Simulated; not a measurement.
## How fast states decay through Bi2Te2S

Aim: the decay constants that govern tunnelling through Bi2Te2S.

Calculated with an electronic-structure code; PBE DFT, plane waves, PAW files, in the first sound run; inputs show where later runs differ.

## Step 1: Set-up

Symmetry: R3m, No. 160, trigonal system. Conventional cell: a = 4.317 Å, b = 4.317 Å, c = 30.168 Å, α = 90.00°, β = 90.00°, γ = 120.00°. Nearest to Bi lie 6 Te at 3.06 to 3.31 Å. Bi has 3 S at 2.81 Å and 3 Te at 3.24 Å nearest. Nearest to Te lie 6 Bi at 3.24 to 3.31 Å. Te has 3 Bi at 3.06 Å nearest. Nearest to S lie 3 Bi at 2.81 Å. Farther neighbours and most contacts between anions are not listed.

## Step 2: Band edges

The energy window and the wavevectors of the next steps follow from the band edges, so these are searched first, off the mesh as well.

input.yaml reads:

```yaml
crystal:
  lattice:
    - [2.1584051215, 1.2461557779, 10.0561645489]
    - [-2.1584051215, 1.2461557779, 10.0561645489]
    - [0.0, -2.4923115558, 10.0561645489]
  atoms:
    - { symbol: Bi, position: [0.599054, 0.599054, 0.599054] }
    - { symbol: Bi, position: [0.406365, 0.406365, 0.406365] }
    - { symbol: Te, position: [0.004634, 0.004634, 0.004634] }
    - { symbol: Te, position: [0.20698, 0.20698, 0.20698] }
    - { symbol: S, position: [0.782966, 0.782966, 0.782966] }
kpoints:
  mp_grid: { grid: [6, 6, 6] }
  band_path: { path: [VBM, CBM], npoints: 30 }
scf:
  occupations: { method: fixed }
hamiltonian:
  xc: pbe
output:
  eigenvalues: true
```

Command:

```bash
$ dft run input.yaml --threads 2 --pin off --max-ram 4096MiB --backend cpu --events-out ev --progress --plain --runs-dir out
```

Numbers of over 12 decimals in the logs are rounded to 6 here.

The log of the run:

```text
basis.fft_grid_basis auto: the FFT boxes are laid along the combinations [[1, 0, -1], [0, 1, -1], [0, 0, 1]] of the cell's own vectors, 4.317, 4.317 and 10.360 Å long. The dense box has 30×30×72 points. Along the cell's own vectors, as sized, it would have 72×72×72, 5.76 times as many. Of the 6 symmetry operations that the crystal satisfies within crystal.symmetry.tolerance (time reversal apart; of a slab, those that [...]
Engine: dft, aarch64-unknown-linux-gnu
Pseudopotentials: kind: paw
Pseudopotential: Bi, paw, valence charge 15, recommended cutoff 420 eV (normal), Bi.paw
Pseudopotential: Te, paw, valence charge 16, recommended cutoff 420 eV (normal), Te.paw
Pseudopotential: S, paw, valence charge 6, recommended cutoff 420 eV (normal), S.paw
Functional definition: PBE
  parameter kappa = 0.804
  parameter beta = 0.066725
  exchange = pbe_x(kappa = kappa, mu = beta*pi^2/3)
  correlation = pbe_c(beta = beta)
Crystal: 5 atoms, lattice volume = 162.289 Å³
Basis set: ecut = 420 eV, 3165 PW (Γ), FFT grids on a1−a3, a2−a3, a3
Bands: 41, of which v1, the nominal top of the filled ones, is band 34 counted from 1 (33 counted from 0)
Symmetry: 6 space group operations
Space group: R3m (ITA 160), of the structure as read, at distance tolerance 5.5e-5 Å
k-points: 32 of 216 (time reversal used)
Non-local potential: Bi, projectors of the file, l = 0: 2, l = 1: 2, l = 2: 2, l = 3: 2
Non-local potential: Te, projectors of the file, l = 0: 2, l = 1: 2, l = 2: 2, l = 3: 2
Non-local potential: S, projectors of the file, l = 0: 2, l = 1: 2, l = 2: 2
PAW form: soft (Blöchl's): semilocal exchange-correlation on the pseudo side does not see the compensation charge
PAW one-centre angular grid: Bi, 590 points (default); XC on 64 Gauss nodes
PAW one-centre angular grid: Te, 590 points (default); XC on 64 Gauss nodes
PAW one-centre angular grid: S, 110 points (default); XC on 64 Gauss nodes
Initial density: superposition of atomic densities (neutral atoms: chi_scale 0, normalization atom), corrected by the library's trained network
Initial wavefunctions: pseudopotential atomic-orbital guess
Functional: x = pbe(κ = 0.804, μ = 0.219515), c = pbe(β = 0.066725)
SCF iter   1: F=—  HF=-39656.296335 eV  |F-HF|=—  |Δ(HF+E_count)|=         —  Δρ=1.91e-3  dr2=2.06e-2  ethr=1.77e-3  ⟨swp⟩=5.5  Hψ=4481  notcnv=0  defer=141
preconditioner: auto → Resta (q_TF=auto, 2.360 Å⁻¹)  ε∞=4.5  [insulator: Δε(μ)=0.841 eV  Ē_g=8.268 eV  n_scr=36 (ndim 8)  ℏωp=15.4 eV  f_vac=0.019  ε∞_Penn≈4.5]
SCF iter   2: F=—  HF=-39656.292087 eV  |F-HF|=—  |Δ(HF+E_count)|=   4.25e-3  Δρ=7.79e-4  dr2=2.24e-3  ethr=3.03e-5  ⟨swp⟩=3.2  Hψ=2400  notcnv=0  defer=157
SCF iter   3: F=—  HF=-39656.292034 eV  |F-HF|=—  |Δ(HF+E_count)|=   5.28e-5  Δρ=4.15e-4  dr2=3.54e-4  ethr=3.30e-6  ⟨swp⟩=2.0  Hψ=1573  notcnv=0  defer=156
SCF iter   4: F=—  HF=-39656.292136 eV  |F-HF|=—  |Δ(HF+E_count)|=   1.02e-4  Δρ=2.01e-4  dr2=1.20e-4  ethr=5.20e-7  ⟨swp⟩=2.2  Hψ=1671  notcnv=0  defer=144
SCF iter   5: F=—  HF=-39656.292163 eV  |F-HF|=—  |Δ(HF+E_count)|=   2.69e-5  Δρ=6.28e-5  dr2=7.50e-6  ethr=1.76e-7  ⟨swp⟩=2.0  Hψ=1576  notcnv=0  defer=109
SCF iter   6: F=—  HF=-39656.292173 eV  |F-HF|=—  |Δ(HF+E_count)|=   1.00e-5  Δρ=1.57e-5  dr2=6.44e-7  ethr=1.10e-8  ⟨swp⟩=2.4  Hψ=2073  notcnv=0  defer=63
SCF iter   7: F=-39656.292174 eV  HF=-39656.292174 eV  |F-HF|=7.49e-8  |Δ(HF+E_count)|=   6.18e-7  Δρ=5.32e-6  dr2=5.98e-8  ethr=1.47e-10  ⟨swp⟩=10.9  Hψ=6059  notcnv=0
SCF 1 converged in 7 iterations: F = -39656.292174 eV  dr2 = 5.98e-8
  greatest PAW one-centre occupation: 0.998 electrons in one spin orbital (limit 2), on the Te atom at site 3 (counted from 0), in its partial waves of l = 2
NSCF: frozen V_eff on 32 k-points
NSCF: frozen V_eff on 32 k-points
[...]
SCF converged after 7 iterations
Free energy (F): -39656.292174 eV
Harris-Foulkes:  -39656.292174 eV  (|F-HF|=7.49e-8)
Internal energy: -39656.292174 eV  (E = F + TS)
E sigma→0 (E₀):  -39656.292174 eV
Fermi energy:    8.006264 eV
--- Per-component energies (eV) ---
  E_band       = -780.738504
  E_kinetic    = 1067.197479
  E_local      = -6268.507521  (includes V_loc(G=0)·N_el)
  E_nonlocal   = 531.263023
  E_hartree    = 2904.710245
  E_xc         = -648.058261
  E_vxc        = -583.435272  (∫ρ·V_xc dr)
  E_paw        = -31250.448537  (= ΣΔE_a)
  E_vpaw       = -1336.672450  (= ΣTr[D̂ρ^β])
  E_aug_tail   = -0.001242  (compensation charges beyond the density's cutoff)
  E_ewald      = -5992.447359
  E_smearing   = -0.000000  (= −TS)
  E_closure    = -0.000000  (closes the sum)
  Σ components = -39656.292174   (vs F -39656.292174, Δ=0.00e0)
--- Band table (eV; the first three rows and the last of 32) ---
  k-point 0: bands = [... 30 lower, 6.9447, 7.5986, 7.5986, 8.0063, 8.8321, 9.3967, 9.3967, 10.3976, ... 3 higher]
  k-point 1: bands = [... 30 lower, 6.9594, 7.2658, 7.4639, 7.6656, 9.4928, 9.7789, 10.0273, 10.5186, ... 3 higher]
  k-point 2: bands = [... 30 lower, 6.0225, 7.0220, 7.4177, 7.5868, 9.2198, 10.0562, 10.2005, 11.1404, ... 3 higher]
  k-point 31: bands = [... 30 lower, 6.9962, 7.4902, 7.4902, 7.9754, 9.0077, 9.6954, 9.6954, 10.2867, ... 3 higher]
```

Elapsed: 2.2 min, on 2 threads of Arm Neoverse N1, shared host; peak memory 0.45 GiB.

The column dr2 measures how far the density is from self-consistency, as an energy; F and HF (Harris–Foulkes) agree once it is small.

Numbers from this step:

* free energy: -39656.2922 eV
* Fermi energy: 8.006 eV
* gap on the k-mesh: 0.8259 eV
* gap on path: 0.7447 eV, by band count; negative where bands overlap
* direct gap on path: 0.8259 eV
* edge places on path: 0, 0.2857 1/A along the path

Electronic bands along the path, in eV, zero at the Fermi level (highest filled level under fixed occupations); # counts the bands kept:

```csv
point,#6,#7,#8,#9,#10,#11,#12,#13
VBM,-1.18,-1.10,-0.57,-0.41,0.08,1.08,1.45,1.57
halfway,-1.09,-0.93,-0.61,-0.41,0.00,0.95,1.44,1.56
CBM,-1.06,-1.06,-0.41,-0.41,0.00,0.83,1.39,1.39
```

The searched edges give 0.745 eV, under the 0.826 eV of the mesh, which misses an edge.

## Step 3: Complex bands

This step: PBE DFT, plane waves, PAW files; complex bands by layer matching along the plane's normal.

The same crystal is laid in a cell whose first two vectors span the (001) plane (indices of the standard conventional cell, whose axes can be ordered otherwise than in the bulk input). At fixed energy and wavevector in the plane the solver finds all kz, real and complex. A few wavevectors are listed, (0, 0), (0, -0.0755) and (0.5, 0) in units of the plane's reciprocal vectors; the slowest state needn't be among them.

input.yaml reads:

```yaml
crystal:
  lattice:
    - [4.316810243, 0.0, 0.0]
    - [2.1584051215, 3.7384673338, 0.0]
    - [2.1584051215, 1.2461557779, 10.0561645489]
  atoms:
    - { symbol: Bi, position: [0.599054, 0.599054, 0.202838] }
    - { symbol: Bi, position: [0.406365, 0.406365, 0.780905] }
    - { symbol: Te, position: [0.004634, 0.004634, 0.986098] }
    - { symbol: Te, position: [0.20698, 0.20698, 0.37906] }
    - { symbol: S, position: [0.782966, 0.782966, 0.651102] }
kpoints:
  mp_grid: { grid: [6, 6, 6] }
scf:
  occupations: { method: fixed }
hamiltonian:
  xc: pbe
output:
  eigenvalues: true
  transmission:
    leads: [[0, 0]]
    kpoints: [[0.0, 0.0], [0.0, -0.0755], [0.5, 0.0]]
    e_range: [-1.0, 1.74]
    de: 0.05
```

The log of the run:

```text
[...]
Crystal: 5 atoms, lattice volume = 162.289 Å³
Basis set: ecut = 420 eV, 3165 PW (Γ)
Bands: 41, of which v1, the nominal top of the filled ones, is band 34 counted from 1 (33 counted from 0)
Symmetry: 6 space group operations
[...]
k-points: 32 of 216 (time reversal used)
[...]
SCF iter   1: F=—  HF=-39656.296529 eV  |F-HF|=—  |Δ(HF+E_count)|=         —  Δρ=1.92e-3  dr2=2.06e-2  ethr=1.77e-3  ⟨swp⟩=5.4  Hψ=4461  notcnv=0  defer=141
[...]
SCF iter   7: F=-39656.292174 eV  HF=-39656.292174 eV  |F-HF|=7.70e-8  |Δ(HF+E_count)|=   5.91e-7  Δρ=5.71e-6  dr2=6.49e-8  ethr=1.47e-10  ⟨swp⟩=11.0  Hψ=6185  notcnv=0
SCF 1 converged in 7 iterations: F = -39656.292174 eV  dr2 = 6.49e-8
[...]
transmission: 16 of 48 steps passed
transmission: 32 of 48 steps passed
transmission: 48 of 48 steps passed
SCF converged after 7 iterations
Free energy (F): -39656.292174 eV
[...]
Internal energy: -39656.292174 eV  (E = F + TS)
E sigma→0 (E₀):  -39656.292174 eV
Fermi energy:    8.006269 eV
[...]
--- Band table (eV; the first three rows and the last of 32) ---
  k-point 0: bands = [... 30 lower, 6.9447, 7.5986, 7.5986, 8.0063, 8.8321, 9.3967, 9.3967, 10.3976, ... 3 higher]
  k-point 1: bands = [... 30 lower, 6.9563, 7.5720, 7.5720, 7.9975, 8.8755, 9.4583, 9.4583, 10.3721, ... 3 higher]
  k-point 2: bands = [... 30 lower, 6.9818, 7.5181, 7.5181, 7.9822, 8.9629, 9.6025, 9.6025, 10.3169, ... 3 higher]
  k-point 31: bands = [... 30 lower, 5.6876, 6.5934, 7.2630, 7.5093, 9.8627, 10.1987, 10.6202, 11.9733, ... 3 higher]
--- Transmission ---
  basis      : 151 plane waves across, 16 finite elements along
  points     : 3, as listed
  energies   : 55 from -1.000000 to 1.700000 eV about the Fermi level, 0.050000 eV apart; the leads are filled to 0.412926 eV, and channels, transmission and decay are at 0.400000 eV
  crystal 0  : S1Bi2Te2, at the sites [0, 0], period 10.0562 Å: whole cells are its period
    offset         : up to 0.0000 Å between an atom of the period and one for which it stands
    channels       : 0.000000e0 a spin
    conductance    : none, the energies end too early or step too widely for 300 K: set another output.transmission.e_range or a lower de, or, where they end at an eighth of basis.ecutwfc, a higher one
    slowest decay  : 0.1300 /Å at (0.5000, 0.0000)
```

Run time: 1.9 min. Hardware: 2 threads; peak memory 0.51 GiB; 2 min of CPU time.

Numbers from this step:

```yaml
level_to_which_the_leads_are_filled: 0.4129 eV from the Fermi level
decay_constant_at_the_filling_level_zone_centre: 0.2308 Å⁻¹
decay_constant_at_the_filling_level_slowest_listed_point: 0.13 Å⁻¹
```

K parallel (0, 0); values up to 1.5 1/Å, a degenerate pair printed once or twice; energies at which all values exceed this have no row. Table of Im kz of the slowest decaying states by energy, zero at the highest filled level on the SCF mesh:

```csv
energy (eV),decay 1 (Å⁻¹),decay 2 (Å⁻¹),decay 3 (Å⁻¹),decay 4 (Å⁻¹)
-1.00,0.0783,0.299,0.761,0.822
-0.90,0.191,0.315,0.738,0.821
-0.80,0.208,0.327,0.714,0.820
-0.70,0.195,0.338,0.687,0.818
-0.55,0.103,0.352,0.640,0.813
-0.45,0.361,0.601,0.809,0.965
-0.35,0.136,0.375,0.552,0.805
-0.25,0.203,0.398,0.482,0.801
-0.15,0.238,0.370,0.440,0.796
-0.05,0.161,0.260,0.491,0.791
0.00,0.00699,0.268,0.512,0.789
0.10,0.213,0.280,0.541,0.783
0.20,0.236,0.286,0.559,0.777
0.30,0.238,0.289,0.572,0.771
0.40,0.231,0.289,0.580,0.765
0.50,0.215,0.285,0.585,0.759
0.60,0.191,0.279,0.588,0.752
0.75,0.123,0.265,0.590,0.742
0.85,0.251,0.590,0.735,0.911
0.95,0.234,0.589,0.727,0.905
1.05,0.0984,0.212,0.588,0.720
1.15,0.158,0.184,0.586,0.712
1.25,0.145,0.191,0.583,0.704
1.40,0.219,0.578,0.691,0.877
1.50,0.229,0.574,0.683,0.870
1.60,0.235,0.570,0.674,0.863
1.70,0.0317,0.237,0.565,0.665
```

K parallel (0, -0.0755); values up to 1.5 1/Å, a degenerate pair printed once or twice; energies at which all values exceed this have no row. Im kz of the slowest decaying states against energy, zero at the highest filled level on the SCF mesh:

```csv
energy (eV),decay 1 (Å⁻¹),decay 2 (Å⁻¹),decay 3 (Å⁻¹),decay 4 (Å⁻¹)
-1.000,0.189,0.226,0.814,0.931
-0.800,0.109,0.213,0.225,0.789
-0.600,0.152,0.200,0.760,0.908
-0.400,0.153,0.242,0.730,0.902
-0.200,0.0250,0.214,0.315,0.702
0.000,0.264,0.344,0.680,0.879
0.200,0.120,0.285,0.347,0.662
0.400,0.177,0.291,0.327,0.648
0.600,0.213,0.280,0.285,0.637
0.800,0.193,0.247,0.268,0.627
1.000,0.088,0.217,0.240,0.618
1.200,0.154,0.194,0.609,0.745
1.400,0.0571,0.108,0.168,0.600
1.600,0.188,0.590,0.702,0.883
```

K parallel (0.5, 0); values up to 1.5 1/Å, a degenerate pair printed once or twice; energies at which all values exceed this have no row. The Im kz of the slowest decaying states by energy, zero at the highest filled level on the SCF mesh:

```csv
energy (eV),decay 1 (Å⁻¹),decay 2 (Å⁻¹),decay 3 (Å⁻¹),decay 4 (Å⁻¹)
-1.00,0.00861,0.0913,0.723,-
-0.90,0.714,-,-,-
-0.80,0.705,-,-,-
-0.70,0.0360,0.696,-,-
-0.55,0.0828,0.0991,0.682,-
-0.45,0.100,0.141,0.673,-
-0.35,0.0391,0.113,0.168,0.664
-0.25,0.0751,0.123,0.188,0.654
-0.15,0.0954,0.132,0.203,0.644
-0.05,0.109,0.138,0.214,0.634
0.00,0.114,0.141,0.219,0.629
0.10,0.122,0.145,0.227,0.619
0.20,0.127,0.148,0.232,0.609
0.30,0.130,0.150,0.236,0.598
0.40,0.130,0.151,0.239,0.587
0.50,0.128,0.151,0.240,0.576
0.60,0.122,0.151,0.240,0.565
0.75,0.108,0.147,0.237,0.547
0.85,0.0930,0.144,0.234,0.535
0.95,0.0682,0.140,0.229,0.523
1.05,0.134,0.223,0.510,-
1.15,0.127,0.216,0.496,-
1.25,0.118,0.207,0.482,-
1.40,0.100,0.190,0.460,-
1.50,0.0819,0.175,0.444,-
1.60,0.0594,0.158,0.427,-
1.70,0.0655,0.0786,0.136,0.409
```

At the listed wavevectors the last open channel is at +0.05 eV and the next at +0.85 eV on the grid. At +0.40 eV, the grid energy nearest the filling level (the middle of the gap on the SCF mesh), the slowest state at the listed wavevectors decays with κ = 0.13 Å⁻¹, its amplitude falling by e over 7.7 Å. Through 1 nm of this crystal that state's transmission falls by exp(−2 × 0.13 Å⁻¹ × 10 Å) = 0.074.

## Step 4: Decay over the two-dimensional zone

The listed points could miss the slowest state, so one energy near mid-gap is solved on a mesh of 14×14.

Changes to input.yaml since step 3:

```diff
@@ -19,6 +19,2 @@
   eigenvalues: true
-  transmission:
-    leads: [[0, 0]]
-    kpoints: [[0.0, 0.0], [0.0, -0.0755], [0.5, 0.0]]
-    e_range: [-1.0, 1.74]
-    de: 0.05
+  transmission: { leads: [[0, 0]], kmesh: [14, 14], e_range: [0.37, 0.38], de: 0.05 }
```

The log of the run:

```text
[...]
Crystal: 5 atoms, lattice volume = 162.289 Å³
Basis set: ecut = 420 eV, 3165 PW (Γ)
Bands: 41, of which v1, the nominal top of the filled ones, is band 34 counted from 1 (33 counted from 0)
Symmetry: 6 space group operations
[...]
k-points: 32 of 216 (time reversal used)
[...]
SCF iter   1: F=—  HF=-39656.296529 eV  |F-HF|=—  |Δ(HF+E_count)|=         —  Δρ=1.92e-3  dr2=2.06e-2  ethr=1.77e-3  ⟨swp⟩=5.4  Hψ=4461  notcnv=0  defer=141
[...]
SCF iter   7: F=-39656.292174 eV  HF=-39656.292174 eV  |F-HF|=7.70e-8  |Δ(HF+E_count)|=   5.91e-7  Δρ=5.71e-6  dr2=6.49e-8  ethr=1.47e-10  ⟨swp⟩=11.0  Hψ=6185  notcnv=0
SCF 1 converged in 7 iterations: F = -39656.292174 eV  dr2 = 6.49e-8
[...]
transmission: 64 of 384 steps passed
transmission: 96 of 384 steps passed
[...]
transmission: 384 of 384 steps passed
SCF converged after 7 iterations
Free energy (F): -39656.292174 eV
[...]
Internal energy: -39656.292174 eV  (E = F + TS)
E sigma→0 (E₀):  -39656.292174 eV
Fermi energy:    8.006269 eV
[...]
--- Band table (eV; the first three rows and the last of 32) ---
  k-point 0: bands = [... 30 lower, 6.9447, 7.5986, 7.5986, 8.0063, 8.8321, 9.3967, 9.3967, 10.3976, ... 3 higher]
  k-point 1: bands = [... 30 lower, 6.9563, 7.5720, 7.5720, 7.9975, 8.8755, 9.4583, 9.4583, 10.3721, ... 3 higher]
  k-point 2: bands = [... 30 lower, 6.9818, 7.5181, 7.5181, 7.9822, 8.9629, 9.6025, 9.6025, 10.3169, ... 3 higher]
  k-point 31: bands = [... 30 lower, 5.6876, 6.5934, 7.2630, 7.5093, 9.8627, 10.1987, 10.6202, 11.9733, ... 3 higher]
--- Transmission ---
  basis      : 151 plane waves across, 16 finite elements along
  points     : 24, standing for a mesh of 14 x 14
  energies   : 1 from 0.370000 to 0.370000 eV about the Fermi level; the leads are filled to 0.412926 eV, and channels, transmission and decay are at 0.370000 eV
  crystal 0  : S1Bi2Te2, at the sites [0, 0], period 10.0562 Å: whole cells are its period
[...]
channels       : 0.000000e0 a spin
    conductance    : none, crystal 0 has no channel at the energies, or these end too early or step too widely for 300 K: set another output.transmission.e_range or a lower de, or, where they end at an eighth of basis.ecutwfc, a higher one
    slowest decay  : 0.1302 /Å at (0.5000, 0.0000)
```

Elapsed: 62 s, on 2 threads; peak memory 0.57 GiB.

Numbers from this step:

```
least decay constant on the mesh : 0.1302 Å⁻¹
```

Slowest decay constant (1/Å; 0 where a channel is open) over k1 and k2. At 0.3700 eV from the Fermi level.

Ten even steps from '0' (0.130) to '9' (0.234):
```
22222220223220
22222220322302
22222230303032
22223232772323
22222072927022
22233795597332
00002259522000
22337955973322
22207292702222
23232772323222
22303030322222
22032230222222
20223220222222
02222220222222
```
Columns: k1 (b1) from -0.5 to 0.429; rows upwards: k2 (b2) from -0.5 to 0.429.

The least value on the mesh is 0.130 Å⁻¹ at +0.37 eV. At that energy the listed points give about 0.130 Å⁻¹ by interpolation, so the mesh holds no clearly slower state.

## Step 5: Band edges under strain, strain -0.01

This step: PBE DFT, plane waves, PAW files.

The edges again under strain -0.01, with the ions at fixed fractions.

input.yaml reads:

```yaml
crystal:
  lattice:
    - [4.2736421406, 0.0, 0.0]
    - [2.1368210703, 3.7010826605, 0.0]
    - [2.1368210703, 1.2336942201, 10.0561645489]
  atoms:
    - { symbol: Bi, position: [0.599054, 0.599054, 0.202838] }
    - { symbol: Bi, position: [0.406365, 0.406365, 0.780905] }
    - { symbol: Te, position: [0.004634, 0.004634, 0.986098] }
    - { symbol: Te, position: [0.20698, 0.20698, 0.37906] }
    - { symbol: S, position: [0.782966, 0.782966, 0.651102] }
kpoints:
  mp_grid: { grid: [6, 6, 6] }
  band_path: { path: [VBM, CBM], npoints: 30 }
scf:
  occupations: { method: fixed }
hamiltonian:
  xc: pbe
output:
  eigenvalues: true
```

The log of the run:

```text
[...]
Crystal: 5 atoms, lattice volume = 159.059 Å³
Basis set: ecut = 420 eV, 3105 PW (Γ)
Bands: 41, of which v1, the nominal top of the filled ones, is band 34 counted from 1 (33 counted from 0)
Symmetry: 6 space group operations
[...]
k-points: 32 of 216 (time reversal used)
[...]
SCF iter   1: F=—  HF=-39656.280727 eV  |F-HF|=—  |Δ(HF+E_count)|=         —  Δρ=1.92e-3  dr2=2.03e-2  ethr=1.77e-3  ⟨swp⟩=5.5  Hψ=4480  notcnv=0  defer=142
[...]
SCF iter   7: F=-39656.276243 eV  HF=-39656.276243 eV  |F-HF|=7.62e-8  |Δ(HF+E_count)|=   4.04e-7  Δρ=5.92e-6  dr2=7.01e-8  ethr=1.47e-10  ⟨swp⟩=10.0  Hψ=6182  notcnv=0
SCF 1 converged in 7 iterations: F = -39656.276243 eV  dr2 = 7.01e-8
[...]
NSCF: frozen V_eff on 32 k-points
[...]
SCF converged after 7 iterations
Free energy (F): -39656.276243 eV
[...]
Internal energy: -39656.276243 eV  (E = F + TS)
E sigma→0 (E₀):  -39656.276243 eV
Fermi energy:    8.315891 eV
[...]
--- Band table (eV; the first three rows and the last of 32) ---
  k-point 0: bands = [... 30 lower, 7.2481, 7.9108, 7.9108, 8.3159, 9.1903, 9.7245, 9.7245, 10.7521, ... 3 higher]
  k-point 1: bands = [... 30 lower, 7.2595, 7.8845, 7.8845, 8.3046, 9.2312, 9.7862, 9.7862, 10.7318, ... 3 higher]
  k-point 2: bands = [... 30 lower, 7.2846, 7.8311, 7.8311, 8.2845, 9.3130, 9.9309, 9.9309, 10.6877, ... 3 higher]
  k-point 31: bands = [... 30 lower, 5.8894, 6.8214, 7.5060, 7.7712, 10.1346, 10.5113, 10.9393, 12.3246, ... 3 higher]
```

The job ended after 2.1 min (2 threads; peak memory 0.45 GiB).

This step gave:

- free energy: -39656.2762 eV
- Fermi energy: 8.316 eV
- gap on the k-mesh: 0.8744 eV
- gap on path: 0.7925 eV, by band count; negative where bands overlap
- direct gap on path: 0.8744 eV
- edge places on path: 0, 0.2849 1/A along the path

Electronic bands along the path, in eV, zero at the Fermi level (highest filled level under fixed occupations); # counts the bands kept:

```csv
point,#6,#7,#8,#9,#10,#11,#12,#13
VBM,-1.20,-1.14,-0.57,-0.40,0.08,1.10,1.50,1.58
halfway,-1.10,-0.95,-0.62,-0.40,0.00,1.00,1.45,1.58
CBM,-1.07,-1.07,-0.41,-0.41,0.00,0.87,1.41,1.41
```

The searched edges give 0.793 eV, under the 0.874 eV of the mesh, which misses an edge.

[end of part 1 of 2]

[Logs are printed without paths, hosts, clocks, repeated set-up lines and the standing remarks that a program may print on its own settings, such as how far it seeks lower states.]

[Hosts, paths, dates, database ids (printed as entryN), source tags and the programs' standing remarks are cut or masked in the printed files.]
